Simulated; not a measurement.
# AlN (P6_3mc): optical mode 6 B1 against strain, fitted and tested on a withheld row

The database entry behind the starting cell differs from later determinations by our own check (inner coordinate u about 0.002 short), so it need not match the best structure at ambient conditions.

System: AlN (P6_3mc), 2 N and 2 Al in the cell. From the study “AlN (P6_3mc): modes against biaxial strain in the (0001) plane, that of a and b”.

Method: DFT LDA, scalar-relativistic, plane waves, PAW; PAW set soft_1. Settings shared by all rows: cutoff 420 eV, 9×9×6 k-mesh. These are harmonic frequencies at zero temperature: anharmonic shifts, linewidths and thermal expansion are left out. The PAW files were made for PBE; the program adapts parts of them to the functional of the run, but their partial waves stay those of PBE, an approximation that was not tested in this session. Only the zone centre was solved, so an instability at another wavevector cannot show here.

Without the LO-TO term; optical modes are counted from below at rest and tracked from member to member by their patterns, and modes that stay within 0.3 cm⁻¹ of each other stand once; labels, where given, are those at rest; the edges not held and the atoms are relaxed in each cell.

Results; the value marked ? is withheld:

```tsv
strain (%)	optical mode 6 B1 (cm⁻¹)
-4	768.09
-3	757.38
-2	747.43
-1	738.26
0	?
1	722.10
2	715.03
3	708.56
4	702.53
```

Q: What optical mode 6 B1 should the row at strain = 0 % hold? Fit a suitable law to the other rows.

**Law.** A mode that keeps its pattern shifts smoothly with strain, linearly at first; a cubic holds the slope and its change. In symbols, ω = c0 + c1 x + c2 x² + c3 x³, x in %, with optical mode 6 B1 in cm⁻¹.

**Fit.** Least squares on 8 rows gives c0 = 729.858, c1 = -8.067, c2 = 0.34198 and c3 = -0.007963.

```tsv
strain (%)	computed	fit	computed − fit
-4	768.09	768.107	-0.017
-3	757.38	757.352	0.028
-2	747.43	747.424	0.006
-1	738.26	738.275	-0.015
1	722.10	722.125	-0.025
2	715.03	715.028	0.002
3	708.56	708.520	0.040
4	702.53	702.552	-0.022
```

At zero strain the mode shifts by -8.07 cm⁻¹, or -1.11 %, for each percent of strain.

**Prediction.** At strain = 0 % the law predicts 729.858 cm⁻¹. The computed value is 729.81 cm⁻¹, 0.048 below the prediction (under 0.1 % of it). The row lies between fitted rows, so this is an interpolation. The miss is 2.1 times the rms residual of the fit, 0.023.

Measured cost of this study's runs, whether or not they are used above (LDA, AlN, 4 atoms, k-mesh 9×9×6, cutoff 420 eV), all on 8 threads of Arm Neoverse V1, shared host:

| run | runs | wall time |
| --- | --- | --- |
| cell relaxation | 10 | 1.1 to 4 s each |
| DFPT phonons | 9 | 13 to 16 s each |

[Logs are printed without paths, hosts, clocks, repeated set-up lines and the standing remarks that a program may print on its own settings, such as how far it seeks lower states.]

[Hosts, paths, dates, database ids (printed as entryN), source tags and the programs' standing remarks are cut or masked in the printed files.]
